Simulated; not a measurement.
# Direct or indirect: ZrS2 sheet (P-3m1)

```
Zr S
1.0
     3.68592    0.00000    0.00000
    -1.84296    3.19210    0.00000
     0.00000    0.00000   17.90000
Zr S
1 2
Direct
  0.00000 0.00000 0.50000
  0.33333 0.66667 0.41911
  0.66667 0.33333 0.58089
```

Method: PBE, independent particles, without spin-orbit coupling, line width 0.05 eV (Gaussian). The band structure gives a fundamental gap of 1.20 eV. The spectrum of vertical transitions near the edge:

| E (eV) | absorbance (%), E ∥ xy |
| --- | --- |
| 0.72 | 0.00 |
| 0.84 | 0.00 |
| 0.96 | 0.00 |
| 1.08 | 0.00 |
| 1.20 | 0.00 |
| 1.32 | 0.00 |
| 1.44 | 0.00 |
| 1.56 | 0.00 |
| 1.68 | 1.50 |
| 1.80 | 3.72 |
| 1.92 | 4.19 |
| 2.04 | 5.40 |
| 2.16 | 11.86 |
| 2.28 | 16.05 |
| 2.40 | 19.34 |
| 2.52 | 11.60 |
| 2.64 | 8.81 |
| 2.76 | 7.15 |
| 2.88 | 5.71 |

Is the gap direct or indirect, and about where do vertical transitions set in?

Indirect, by the band path, whose least direct gap is 1.69 eV. The curves fit this: they stay near zero above 1.20 eV and rise only from about 1.7 eV, though a forbidden direct transition would look alike. Lines are broadened by 0.05 eV, which spreads the edge, and phonons, which would give weak absorption from the fundamental gap up, are left out.

Cells made by substitution are models, which may or may not match a known phase.

Wall times of the underlying runs (PBE, ZrS2, 3 atoms, cutoff 420 eV), all on 4 threads of Intel Xeon 6975P-C (Granite Rapids), shared host:

| run | k-mesh | dense mesh | wall time |
| --- | --- | --- | --- |
| cell relaxation | 9×9×1 | – | 3.7 s |
| SCF and bands | 8×8×1 | – | 1.5 s |
| SCF and optical response | 8×8×1 | 15×15×1 | 7 s |

[Logs are printed without paths, hosts, clocks, repeated set-up lines and the standing remarks that a program may print on its own settings, such as how far it seeks lower states.]
